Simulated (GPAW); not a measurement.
### RbH (Fm-3m): one start, several treatments of the self-energy

Symmetry: Fm-3m, No. 225, cubic system. The conventional cell has a = 6.037 Å, b = 6.037 Å, c = 6.037 Å, α = 90.00°, β = 90.00°, γ = 90.00°. Nearest to Rb lie 6 H at 3.02 Å. Nearest to H lie 6 Rb at 3.02 Å. Farther neighbours are not listed.

```yaml
method: DFT, LDA, plane waves, PAW (and 3 further levels or steps)
program: GPAW 26.7.0
settings_of_one_run: cutoff 600 eV, GPAW PAW setups 1.2.1 data release, 4×4×4 k-mesh, nbands 503
cost: 6 runs, 19 min in all on 4 MPI ranks of Arm Neoverse V2, shared host (the runs of this entry)
notes: The database entry behind the starting cell differs from later determinations by our own check (0.1 to 0.3 % short, probably kX units). The cell and positions come from the Crystallography Open Database and are kept as given unless a step says otherwise. Limits: no spin-orbit coupling. Bands and cutoff are finite, so the gap is not at the basis limit. The miss can reach some tenths of an eV and take either sign; the mesh is an error of its own. The program warns of a poor linear fit in the extrapolation of some level, so the extrapolated values are rough.
g0w0_godby_needs_plasmon_pole: 5.152 eV
one_shot_hse06: 4.015 eV
g0w0_extrapolated_in_the_cutoff: 5.233 eV
one_shot_pbe0: 4.738 eV
g0w0_full_frequency_hilbert_transform: 5.000 eV
known_limits: not at the basis limit; no spin-orbit coupling
```

One-shot HSE06: −1.137 eV against G0W0, Godby-Needs plasmon pole. G0W0, extrapolated in the cutoff: +0.080 eV against G0W0, Godby-Needs plasmon pole, at other bands or cutoff, so not like for like.

[Paths, hosts, dates, memory and timing lines, banners, echoed tables and standing remarks are left out of the program output.]

[Logs are printed without paths, hosts, clocks, repeated set-up lines and the standing remarks that a program may print on its own settings, such as how far it seeks lower states.]

[Runs of the session that timed out or met a known fault of the program may be left out.]

[Hosts, paths, dates, database ids (printed as entryN), source tags and the programs' standing remarks are cut or masked in the printed files.]
